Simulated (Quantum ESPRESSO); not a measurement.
# BaTiO3 (Pm-3m): modes at Γ and the response to a field, part 3 of 4

Aim: the zone-centre modes of BaTiO3 (Pm-3m).

Quantum ESPRESSO 7.5; DFT LDA, scalar-relativistic, plane waves, JTH PAW pseudopotentials.

So far. Step 6 (Zone-centre analysis): The rule moves no optical mode by more than 0.1 cm⁻¹. Step 7 (The LO-TO splitting (1 0 0)): The field moves 3 modes; the highest of them now lies at 674 cm⁻¹, where the highest that moved away lay at 477.

## (8) Ground state, volume × 0.94

Bonds stiffen under compression, so frequencies follow the volume; the atoms are not relaxed anew.

The input, scf.in:

```
 &control
    calculation='scf',
    prefix='x',
    outdir='./tmp',
    pseudo_dir='./pseudo',
    tprnfor=.true.,
    tstress=.true.,
 /
 &system
    ibrav=1,
    celldm(1)=7.3038344,
    nat=5,
    ntyp=3,
    ecutwfc=60.0,
    ecutrho=480.0,
    occupations='fixed',
    nbnd=22,
 /
 &electrons
    conv_thr=1.0d-12,
    mixing_beta=0.7,
    electron_maxstep=100,
 /
ATOMIC_SPECIES
 Ba    137.3270  Ba.upf
 Ti     47.8670  Ti.upf
 O      15.9990  O.upf
ATOMIC_POSITIONS crystal
 Ba     0.500000000   0.500000000   0.500000000
 Ti     0.000000000   0.000000000   0.000000000
 O      0.500000000   0.000000000   0.000000000
 O      0.000000000   0.500000000   0.000000000
 O      0.000000000   0.000000000   0.500000000
K_POINTS automatic
 8 8 8 0 0 0
```

Command:

```console
$ OMP_NUM_THREADS=1 mpirun -n 4 pw.x -nk 4 -in scf.in > scf.out
```

The log of the run:

```text
[banners, grids, parts of the stress and lines that vanish by symmetry left out]
[banner, memory and clock lines left out]
Program PWSCF v.7.5

[...]
kinetic-energy cutoff     =      60.0000  Ry
     charge density cutoff     =     480.0000  Ry
     scf convergence threshold =      1.0E-12
[...]
Exchange-correlation= SLA PW NOGX NOGC
                           (   1   4   0   0   0   0   0)
[...]
48 Sym. Ops., with inversion, found
[...]
number of k points=    35
[...]
End of self-consistent calculation
[...]
highest occupied, lowest unoccupied level (ev):    11.7221   13.5908
!    total energy              =    -726.53228093 Ry
[...]
convergence has been achieved in  20 iterations
[...]
atom    1 type  1   force =     0.00000000    0.00000000    0.00000000
     atom    2 type  2   force =     0.00000000    0.00000000    0.00000000
     atom    3 type  3   force =     0.00000000    0.00000000    0.00000000
     atom    4 type  3   force =     0.00000000    0.00000000    0.00000000
     atom    5 type  3   force =     0.00000000    0.00000000    0.00000000
     Total force =     0.000000     Total SCF correction =     0.000000
[...]
total   stress  (Ry/bohr**3)                   (kbar)     P=      134.05
[...]
XML data file, charge density, pseudopotentials, collected wavefunctions
```

It took 34 s on 4 MPI ranks of Arm Neoverse V1, shared host; 2.3 min of CPU time.

This step gave:

```yaml
volume_per_atom: 11.55 Å³
pressure: 13.41 GPa
gap_on_the_k_mesh: 1.869 eV
```

## (9) Zone-centre response, volume × 0.94

It starts from a fresh copy of the ground state of step 8.

The input, ph.in:

```
phonons
 &inputph
    prefix='x',
    outdir='./tmp',
    fildyn='s.dyn',
    tr2_ph=1.0d-18,
    epsil=.true.,
 /
0.000000000000 0.000000000000 0.000000000000
```

Command:

```console
$ OMP_NUM_THREADS=1 mpirun -n 4 ph.x -nk 4 -in ph.in > ph.out
```

The log of the run:

```text
[banners, grids, parts of the stress and lines that vanish by symmetry left out]
[banner, memory and clock lines left out]
Program PHONON v.7.5

[...]
Exchange-correlation= PW
                           (   1   4   0   0   0   0   0)
[...]
kinetic-energy cut-off    =      60.0000  Ry
     charge density cut-off    =     480.0000  Ry
     convergence threshold     =      1.0E-18
[...]
Exchange-correlation= PW
                           (   1   4   0   0   0   0   0)
[...]
q = (   0.0000000   0.0000000   0.0000000 )
     49 Sym.Ops. (with q -> -q+G )
     G cutoff =  648.6095  (  68999 G-vectors)     FFT grid: ( 54, 54, 54)
     G cutoff =  324.3048  (  24405 G-vectors)  smooth grid: ( 40, 40, 40)
     number of k points=    35
[...]
Mode symmetry, O_h (m-3m)  point group:
[...]
Dielectric constant
[...]
End of electric fields calculation
          Dielectric constant in cartesian axis
          (       6.679035797       0.000000000       0.000000000 )
          (       0.000000000       6.679035797       0.000000000 )
          (       0.000000000       0.000000000       6.679035797 )
          Effective charges (d Force / dE) in cartesian axis without acoustic sum rule applied (asr)
           atom    1  Ba    Mean Z*:        2.80318
      Ex  (        2.80318        0.00000        0.00000 )
      Ey  (        0.00000        2.80318        0.00000 )
      Ez  (        0.00000        0.00000        2.80318 )
           atom    2  Ti    Mean Z*:        7.34525
      Ex  (        7.34525        0.00000        0.00000 )
      Ey  (        0.00000        7.34525        0.00000 )
      Ez  (        0.00000        0.00000        7.34525 )
           atom    3  O     Mean Z*:       -3.37915
      Ex  (       -5.74943        0.00000        0.00000 )
      Ey  (        0.00000       -2.19401        0.00000 )
      Ez  (        0.00000        0.00000       -2.19401 )
           atom    4  O     Mean Z*:       -3.37915
      Ex  (       -2.19401        0.00000        0.00000 )
      Ey  (        0.00000       -5.74943        0.00000 )
      Ez  (        0.00000        0.00000       -2.19401 )
           atom    5  O     Mean Z*:       -3.37915
      Ex  (       -2.19401        0.00000        0.00000 )
      Ey  (        0.00000       -2.19401        0.00000 )
      Ez  (        0.00000        0.00000       -5.74943 )
          Effective charges Sum: Mean:        0.01099
[...]
Effective charges (d Force / dE) in cartesian axis with asr applied:
           atom    1  Ba    Mean Z*:        2.80099
[...]
atom    2  Ti    Mean Z*:        7.34305
[...]
atom    3  O     Mean Z*:       -3.38135
[...]
atom    4  O     Mean Z*:       -3.38135
[...]
atom    5  O     Mean Z*:       -3.38135
[...]
Representation #   1 modes #   1   2   3
[...]
End of self-consistent calculation
     Convergence has been achieved
     Representation #   2 modes #   4   5   6
[...]
End of self-consistent calculation
     Convergence has been achieved
     Representation #   3 modes #   7   8   9
[...]
[... iterations left out ...]
      iter #   4   av.it.:  18.3
      thresh= 1.142E-06 alpha_mix =  0.700 |ddv_scf|^2 =  6.024E-12
```

Wall time 10 min (4 MPI ranks).

The run was cut off at its time limit.

## (10) Ground state, volume × 0.97

scf.in, as its differences from that of step 8:

```diff
@@ -10,3 +10,3 @@
     ibrav=1,
-    celldm(1)=7.3038344,
+    celldm(1)=7.38072252,
     nat=5,
```

Command:

```console
$ OMP_NUM_THREADS=1 mpirun -n 4 pw.x -nk 4 -in scf.in > scf.out
```

The log of the run:

```text
[banners, grids, parts of the stress and lines that vanish by symmetry left out]
[banner, memory and clock lines left out]
Program PWSCF v.7.5

[...]
kinetic-energy cutoff     =      60.0000  Ry
     charge density cutoff     =     480.0000  Ry
     scf convergence threshold =      1.0E-12
[...]
Exchange-correlation= SLA PW NOGX NOGC
                           (   1   4   0   0   0   0   0)
[...]
48 Sym. Ops., with inversion, found
[...]
number of k points=    35
[...]
End of self-consistent calculation
[...]
highest occupied, lowest unoccupied level (ev):    11.2267   13.0395
!    total energy              =    -726.54077817 Ry
[...]
convergence has been achieved in  18 iterations
[...]
atom    1 type  1   force =     0.00000000    0.00000000    0.00000000
     atom    2 type  2   force =     0.00000000    0.00000000    0.00000000
     atom    3 type  3   force =     0.00000000    0.00000000    0.00000000
     atom    4 type  3   force =     0.00000000    0.00000000    0.00000000
     atom    5 type  3   force =     0.00000000    0.00000000    0.00000000
     Total force =     0.000000     Total SCF correction =     0.000000
[...]
total   stress  (Ry/bohr**3)                   (kbar)     P=       59.28
[...]
XML data file, charge density, pseudopotentials, collected wavefunctions
```

The job ended after 30 s (4 MPI ranks).

This step gave:

| Quantity | Value |
| --- | --- |
| volume per atom | 11.92 Å³ |
| pressure | 5.928 GPa |
| gap on the k-mesh | 1.813 eV |

## (11) Linear response at Γ, volume × 0.97

It starts from a fresh copy of the ground state of step 10.

ph.in is that of step 9.

Command:

```console
$ OMP_NUM_THREADS=1 mpirun -n 4 ph.x -nk 4 -in ph.in > ph.out
```

The log of the run:

```text
[banners, grids, parts of the stress and lines that vanish by symmetry left out]
[banner, memory and clock lines left out]
Program PHONON v.7.5

[...]
Exchange-correlation= PW
                           (   1   4   0   0   0   0   0)
[...]
kinetic-energy cut-off    =      60.0000  Ry
     charge density cut-off    =     480.0000  Ry
     convergence threshold     =      1.0E-18
[...]
Exchange-correlation= PW
                           (   1   4   0   0   0   0   0)
[...]
q = (   0.0000000   0.0000000   0.0000000 )
     49 Sym.Ops. (with q -> -q+G )
     G cutoff =  662.3374  (  71591 G-vectors)     FFT grid: ( 54, 54, 54)
     G cutoff =  331.1687  (  25341 G-vectors)  smooth grid: ( 40, 40, 40)
     number of k points=    35
[...]
Mode symmetry, O_h (m-3m)  point group:
[...]
Dielectric constant
[...]
End of electric fields calculation
          Dielectric constant in cartesian axis
          (       6.710606711       0.000000000       0.000000000 )
          (       0.000000000       6.710606711       0.000000000 )
          (       0.000000000       0.000000000       6.710606711 )
          Effective charges (d Force / dE) in cartesian axis without acoustic sum rule applied (asr)
           atom    1  Ba    Mean Z*:        2.77859
      Ex  (        2.77859        0.00000        0.00000 )
      Ey  (        0.00000        2.77859        0.00000 )
      Ez  (        0.00000        0.00000        2.77859 )
           atom    2  Ti    Mean Z*:        7.36039
      Ex  (        7.36039        0.00000        0.00000 )
      Ey  (        0.00000        7.36039        0.00000 )
      Ez  (        0.00000        0.00000        7.36039 )
           atom    3  O     Mean Z*:       -3.37581
      Ex  (       -5.77556        0.00000        0.00000 )
      Ey  (        0.00000       -2.17594        0.00000 )
      Ez  (        0.00000        0.00000       -2.17594 )
           atom    4  O     Mean Z*:       -3.37581
      Ex  (       -2.17594        0.00000        0.00000 )
      Ey  (        0.00000       -5.77556        0.00000 )
      Ez  (        0.00000        0.00000       -2.17594 )
           atom    5  O     Mean Z*:       -3.37581
      Ex  (       -2.17594        0.00000        0.00000 )
      Ey  (        0.00000       -2.17594        0.00000 )
      Ez  (        0.00000        0.00000       -5.77556 )
          Effective charges Sum: Mean:        0.01154
[...]
Effective charges (d Force / dE) in cartesian axis with asr applied:
           atom    1  Ba    Mean Z*:        2.77628
[...]
atom    2  Ti    Mean Z*:        7.35808
[...]
atom    3  O     Mean Z*:       -3.37812
[...]
atom    4  O     Mean Z*:       -3.37812
[...]
atom    5  O     Mean Z*:       -3.37812
[...]
Representation #   1 modes #   1   2   3
[...]
End of self-consistent calculation
     Convergence has been achieved
     Representation #   2 modes #   4   5   6
[...]
End of self-consistent calculation
     Convergence has been achieved
     Representation #   3 modes #   7   8   9
[...]
[... iterations left out ...]
      iter #   5   av.it.:  18.3
      thresh= 2.437E-07 alpha_mix =  0.700 |ddv_scf|^2 =  1.448E-13
```

The job ended after 11 min (4 MPI ranks).

The run was cut off at its time limit.

## (12) Ground state, volume × 1.03

scf.in, as its differences from that of step 10:

```diff
@@ -10,3 +10,3 @@
     ibrav=1,
-    celldm(1)=7.38072252,
+    celldm(1)=7.52986821,
     nat=5,
```

Command:

```console
$ OMP_NUM_THREADS=1 mpirun -n 4 pw.x -nk 4 -in scf.in > scf.out
```

The log of the run:

```text
[banners, grids, parts of the stress and lines that vanish by symmetry left out]
[banner, memory and clock lines left out]
Program PWSCF v.7.5

[...]
kinetic-energy cutoff     =      60.0000  Ry
     charge density cutoff     =     480.0000  Ry
     scf convergence threshold =      1.0E-12
[...]
Exchange-correlation= SLA PW NOGX NOGC
                           (   1   4   0   0   0   0   0)
[...]
48 Sym. Ops., with inversion, found
[...]
number of k points=    35
[...]
End of self-consistent calculation
[...]
highest occupied, lowest unoccupied level (ev):    10.3201   12.0221
!    total energy              =    -726.54113544 Ry
[...]
convergence has been achieved in  44 iterations
[...]
atom    1 type  1   force =     0.00000000    0.00000000    0.00000000
     atom    2 type  2   force =     0.00000000    0.00000000    0.00000000
     atom    3 type  3   force =     0.00000000    0.00000000    0.00000000
     atom    4 type  3   force =     0.00000000    0.00000000    0.00000000
     atom    5 type  3   force =     0.00000000    0.00000000    0.00000000
     Total force =     0.000000     Total SCF correction =     0.000000
[...]
total   stress  (Ry/bohr**3)                   (kbar)     P=      -57.75
[...]
XML data file, charge density, pseudopotentials, collected wavefunctions
```

It took 66 s on 4 MPI ranks.

Read from the output:

- volume per atom: 12.65 Å³
- pressure: -5.775 GPa
- gap on the k-mesh: 1.702 eV

## (13) Zone-centre response, volume × 1.03

It starts from a fresh copy of the ground state of step 12.

ph.in is that of step 11.

Command:

```console
$ OMP_NUM_THREADS=1 mpirun -n 4 ph.x -nk 4 -in ph.in > ph.out
```

The log of the run:

```text
[banners, grids, parts of the stress and lines that vanish by symmetry left out]
[banner, memory and clock lines left out]
Program PHONON v.7.5

[...]
Exchange-correlation= PW
                           (   1   4   0   0   0   0   0)
[...]
kinetic-energy cut-off    =      60.0000  Ry
     charge density cut-off    =     480.0000  Ry
     convergence threshold     =      1.0E-18
[...]
Exchange-correlation= PW
                           (   1   4   0   0   0   0   0)
[...]
q = (   0.0000000   0.0000000   0.0000000 )
     49 Sym.Ops. (with q -> -q+G )
     G cutoff =  689.3761  (  75925 G-vectors)     FFT grid: ( 54, 54, 54)
     G cutoff =  344.6881  (  26865 G-vectors)  smooth grid: ( 40, 40, 40)
     number of k points=    35
[...]
Mode symmetry, O_h (m-3m)  point group:
[...]
Dielectric constant
[...]
End of electric fields calculation
          Dielectric constant in cartesian axis
          (       6.800557996       0.000000000       0.000000000 )
          (       0.000000000       6.800557996       0.000000000 )
          (       0.000000000       0.000000000       6.800557996 )
          Effective charges (d Force / dE) in cartesian axis without acoustic sum rule applied (asr)
           atom    1  Ba    Mean Z*:        2.73562
      Ex  (        2.73562        0.00000        0.00000 )
      Ey  (        0.00000        2.73562        0.00000 )
      Ez  (        0.00000        0.00000        2.73562 )
           atom    2  Ti    Mean Z*:        7.40520
      Ex  (        7.40520        0.00000        0.00000 )
      Ey  (        0.00000        7.40520        0.00000 )
      Ez  (        0.00000        0.00000        7.40520 )
           atom    3  O     Mean Z*:       -3.37597
      Ex  (       -5.83835        0.00000        0.00000 )
      Ey  (        0.00000       -2.14478        0.00000 )
      Ez  (        0.00000        0.00000       -2.14478 )
           atom    4  O     Mean Z*:       -3.37597
      Ex  (       -2.14478        0.00000        0.00000 )
      Ey  (        0.00000       -5.83835        0.00000 )
      Ez  (        0.00000        0.00000       -2.14478 )
           atom    5  O     Mean Z*:       -3.37597
      Ex  (       -2.14478        0.00000        0.00000 )
      Ey  (        0.00000       -2.14478        0.00000 )
      Ez  (        0.00000        0.00000       -5.83835 )
          Effective charges Sum: Mean:        0.01291
[...]
Effective charges (d Force / dE) in cartesian axis with asr applied:
           atom    1  Ba    Mean Z*:        2.73304
[...]
atom    2  Ti    Mean Z*:        7.40262
[...]
atom    3  O     Mean Z*:       -3.37855
[...]
atom    4  O     Mean Z*:       -3.37855
[...]
atom    5  O     Mean Z*:       -3.37855
[...]
Representation #   1 modes #   1   2   3
[...]
End of self-consistent calculation
     Convergence has been achieved
     Representation #   2 modes #   4   5   6
[...]
End of self-consistent calculation
     Convergence has been achieved
     Representation #   3 modes #   7   8   9
[...]
[... iterations left out ...]
      iter #   5   av.it.:  18.4
      thresh= 2.405E-07 alpha_mix =  0.700 |ddv_scf|^2 =  1.411E-13
```

Run time: 12 min. Hardware: 4 MPI ranks.

The run was cut off at its time limit.

(Continued in part 4 of 4.)

[Host names and launcher messages were left out of these logs when they were recorded.]

[Logs are printed without paths, hosts, clocks, repeated set-up lines and the standing remarks that a program may print on its own settings, such as how far it seeks lower states.]

[Hosts, paths, dates, database ids (printed as entryN), source tags and the programs' standing remarks are cut or masked in the printed files.]
